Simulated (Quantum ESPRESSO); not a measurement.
# Bands by layer and vacuum level of the (110) face of CsCl-type AlCo (16-atom slab), part 4 of 6

Wanted: the bands by layer, the work function or ionisation potential, and valence spectra of the (110) face of CsCl-type AlCo (16-atom slab).

Quantum ESPRESSO 7.5; DFT, PBEsol, plane waves, ultrasoft GBRV pseudopotentials, scalar-relativistic.

So far, work function, upper face (eV): step 4 (planar potential and vacuum level) 5.02.

### 5. Projected DOS and spectra (continued)

This run's widths, added to any smearing of the DOS itself: Gaussian 0.45 eV, Lorentzian 0.05 eV plus 0.03 an eV of depth. Table of intensity by binding energy, zero at the Fermi level; values in % of the maximum within 13 eV:

| binding energy (eV) | 21.2 eV | 60 eV | 150 eV | 1486.7 eV | 8047.8 eV |
| --- | --- | --- | --- | --- | --- |
| -1.0 | 0.578 | 0.591 | 0.569 | 0.572 | 0.843 |
| -0.5 | 1.29 | 1.36 | 1.29 | 1.26 | 1.73 |
| 0.0 | 13.6 | 15.2 | 13.9 | 13.0 | 17.2 |
| 0.5 | 48.4 | 56.7 | 51.3 | 46.1 | 44.2 |
| 1.0 | 89.8 | 94.2 | 91.5 | 88.4 | 81.9 |
| 1.5 | 91.0 | 89.4 | 90.1 | 91.5 | 98.2 |
| 2.0 | 52.7 | 51.9 | 51.7 | 52.9 | 70.3 |
| 2.5 | 37.6 | 35.4 | 35.7 | 37.3 | 45.8 |
| 3.0 | 31.6 | 28.1 | 28.8 | 31.6 | 48.5 |
| 3.5 | 21.8 | 18.5 | 18.7 | 22.4 | 60.7 |
| 4.0 | 13.7 | 10.6 | 10.7 | 14.6 | 60.3 |
| 4.5 | 9.54 | 6.92 | 6.64 | 10.2 | 53.8 |
| 5.0 | 8.84 | 5.74 | 5.40 | 9.51 | 56.3 |
| 5.5 | 8.77 | 4.89 | 4.56 | 9.40 | 61.7 |
| 6.0 | 6.95 | 3.24 | 2.92 | 7.39 | 56.0 |
| 6.5 | 5.59 | 2.19 | 1.89 | 6.04 | 53.1 |
| 7.0 | 4.26 | 1.52 | 1.25 | 4.77 | 46.8 |
| 7.5 | 3.65 | 1.20 | 0.939 | 4.29 | 46.4 |
| 8.0 | 2.95 | 0.922 | 0.695 | 3.63 | 41.8 |
| 8.5 | 2.54 | 0.754 | 0.548 | 3.28 | 39.9 |
| 9.0 | 2.17 | 0.625 | 0.442 | 2.96 | 37.5 |
| 9.5 | 1.80 | 0.505 | 0.352 | 2.60 | 34.3 |
| 10.0 | 1.44 | 0.397 | 0.277 | 2.20 | 29.9 |
| 10.5 | 1.05 | 0.289 | 0.206 | 1.71 | 23.7 |
| 11.0 | 0.577 | 0.170 | 0.128 | 0.973 | 13.5 |
| 11.5 | - | 0.0843 | 0.0701 | 0.339 | 4.27 |
| 12.0 | - | 0.0575 | 0.0509 | 0.161 | 1.72 |
| 12.5 | - | 0.0470 | 0.0427 | 0.111 | 1.06 |

Maxima picked by a test of local sharpness, so broad peaks and shoulders can be missing; peaks within 0.45 eV of a curve's cut are left out. Valence peaks, by row:

| photon energy (eV) | binding energy (eV) | height (% of the maximum within 13 eV) | main shell | its share (%) |
| --- | --- | --- | --- | --- |
| 21.2 | 1.247 | 100 | Co 3d | 96.72 |
| 60 | 1.247 | 100 | Co 3d | 99.18 |
| 150 | 1.247 | 100 | Co 3d | 99.54 |
| 1487 | 1.297 | 100 | Co 3d | 97.02 |
| 8048 | 7.547 | 46.5 | Co 4s | 55.28 |
| 8048 | 5.497 | 61.8 | Al 3s | 55.5 |
| 8048 | 3.697 | 62.74 | Co 4s | 58.3 |
| 8048 | 1.397 | 100 | Co 3d | 64.38 |

Shapes are the site's partial DOS without matrix elements, which overweights lines from ligand s bands. Table of intensity by emission energy less the core level's binding energy, zero at the Fermi level; read off at these points; values in % of the unpolarised maximum:

| emission energy less the core level's binding energy (eV) | Al K-beta | Al K-beta, E along x | Al K-beta, E along y | Al K-beta, E along z | Al L2,3 | Co L-alpha |
| --- | --- | --- | --- | --- | --- | --- |
| -12.0 | 1.62 | 1.65 | 1.62 | 1.58 | 1.80 | 0.229 |
| -11.0 | 4.40 | 4.47 | 4.40 | 4.32 | 13.6 | 0.291 |
| -10.0 | 11.4 | 11.7 | 11.5 | 11.1 | 29.6 | 0.397 |
| -9.0 | 19.5 | 20.1 | 19.7 | 18.8 | 37.9 | 0.601 |
| -8.0 | 26.7 | 27.7 | 26.9 | 25.6 | 46.4 | 1.02 |
| -7.0 | 32.6 | 34.2 | 32.6 | 31.0 | 62.3 | 1.98 |
| -6.0 | 40.1 | 42.9 | 39.3 | 38.1 | 91.6 | 4.38 |
| -5.0 | 54.2 | 58.1 | 53.4 | 51.1 | 82.2 | 8.22 |
| -4.0 | 83.9 | 89.1 | 87.8 | 74.8 | 40.6 | 17.4 |
| -3.4 | 99.4 | 109 | 104 | 86.0 | 27.6 | 29.2 |
| -3.3 | 99.9 | 109 | 104 | 86.9 | 25.2 | 31.5 |
| -3.0 | 97.6 | 105 | 99.0 | 88.5 | 18.4 | 38.6 |
| -2.9 | 95.7 | 102 | 96.0 | 88.7 | 16.5 | 40.9 |
| -2.0 | 64.7 | 58.4 | 58.7 | 77.1 | 16.7 | 71.3 |
| -1.0 | 42.2 | 34.4 | 44.5 | 47.5 | 9.18 | 93.2 |
| 0.0 | 15.7 | 11.9 | 17.4 | 16.3 | 1.88 | 27.1 |
| 1.0 | 3.39 | 2.91 | 3.54 | 3.50 | 0.296 | 4.42 |

Shapes are the site's partial DOS without matrix elements, which overweights lines from ligand s bands. Emission peaks, by row:

| line | energy (eV) | height (%) |
| --- | --- | --- |
| Al K-beta | -3.297 | 100 |
| Al K-beta, E along x | -3.297 | 109.4 |
| Al K-beta, E along y | -3.347 | 103.7 |
| Al K-beta, E along z | -2.847 | 88.8 |
| Al L2,3 | -5.547 | 100 |
| Al L2,3 | -1.697 | 19.27 |
| Co L-alpha | -1.297 | 100 |

The broadened DOS, unweighted empty DOS by E, zero at the Fermi level; read off at these points:

E (eV), broadened DOS, unweighted empty DOS (states/eV/cell) and a bar:
```
    -0.97       0.00 
    -0.87       0.00 
    -0.77       0.00 
    -0.67       0.01 
    -0.57       0.04 
    -0.47       0.13 
    -0.37       0.38 #
    -0.17       1.88 ######
    -0.07       3.31 ##########
     0.03       5.05 ################
     0.13       6.81 #####################
     0.23       8.27 ##########################
     0.33       9.23 #############################
     0.43       9.64 ##############################
     0.53       9.58 ##############################
     0.63       9.18 #############################
     0.73       8.61 ###########################
     0.83       8.01 #########################
     0.93       7.44 #######################
     1.13       6.41 ####################
     1.23       5.93 ##################
     1.33       5.50 #################
     1.43       5.16 ################
     1.53       4.89 ###############
     1.63       4.67 ###############
     1.73       4.43 ##############
     1.83       4.15 #############
     1.93       3.84 ############
     2.03       3.53 ###########
     2.13       3.23 ##########
     2.23       2.97 #########
     2.43       2.65 ########
     2.53       2.67 ########
     2.63       2.83 #########
     2.73       3.14 ##########
     2.83       3.54 ###########
     2.93       3.96 ############
     3.03       4.37 ##############
```

The spectra weight each projected shell by its atomic cross section (Dirac–Hartree–Slater) and angular factor, for linear light with the analyser at 0° from the polarisation. Broadening, on top of any smearing of the DOS itself: a Gaussian of 0.45 eV and a Lorentzian of 0.05 eV plus 0.03 times the binding energy (full widths), Fermi edge at 300 K. Each atom is damped by exp[−depth/(λ cos θ)], θ = 0° from the normal, λ from the universal curve. Curves are cut 10 eV under the photon energy, above any shell that the free atom's threshold puts out of reach, or at the lower edge of the window: 11.2 eV at 21.2 eV, 13 eV at 60 eV, 13 eV at 150 eV, 13 eV at 1486.7 eV and 13 eV at 8047.8 eV. Dipole terms alone, which is rough above 3 keV; no background, satellites or final-state effects.

How the area divides among the shells (%):

| shell | 21.2 eV | 60 eV | 150 eV | 1486.7 eV | 8047.8 eV |
| --- | --- | --- | --- | --- | --- |
| Al 3s | 5.1 | 1.3 | 0.7 | 6.3 | 26.5 |
| Al 3p | 1.6 | 2.2 | 1.1 | 1.3 | 0.7 |
| Co 4s | 1.1 | 0.4 | 0.3 | 5.1 | 43.6 |
| Co 4p | 6.6 | 0.1 | 0.2 | 3.0 | 5.5 |
| Co 3d | 85.6 | 96.0 | 97.6 | 84.2 | 23.7 |

At the Fermi level the DOS is 7.94 states/eV a cell, and on the broadened curves Co 3d holds 75 % of the total there.

Wall times in the study that this comes from, which may hold more runs than are used here (AlCo, 16 atoms, k-mesh 14×10×1, cutoff 544.2 eV), all on 4 MPI ranks of Arm Neoverse V1, shared host:

| program | run | level | wall time |
| --- | --- | --- | --- |
| Quantum ESPRESSO's pw.x | SCF | PBEsol, spin-polarised | 28 min |
| Quantum ESPRESSO's projwfc.x | projections | PBEsol | 17 s |

Each time is that of one step. Some steps read the files of earlier runs, which need not all be listed here.

(Part 4 of 6 ends here.)

[Logs are printed without paths, hosts, clocks, repeated set-up lines and the standing remarks that a program may print on its own settings, such as how far it seeks lower states.]

[Hosts, paths, dates, database ids (printed as entryN), source tags and the programs' standing remarks are cut or masked in the printed files.]

[Maps of the electrostatic potential energy from the unnamed code leave out the sawtooth potential of an applied field or a dipole correction, so their vacuum need not be flat; work functions include it.]
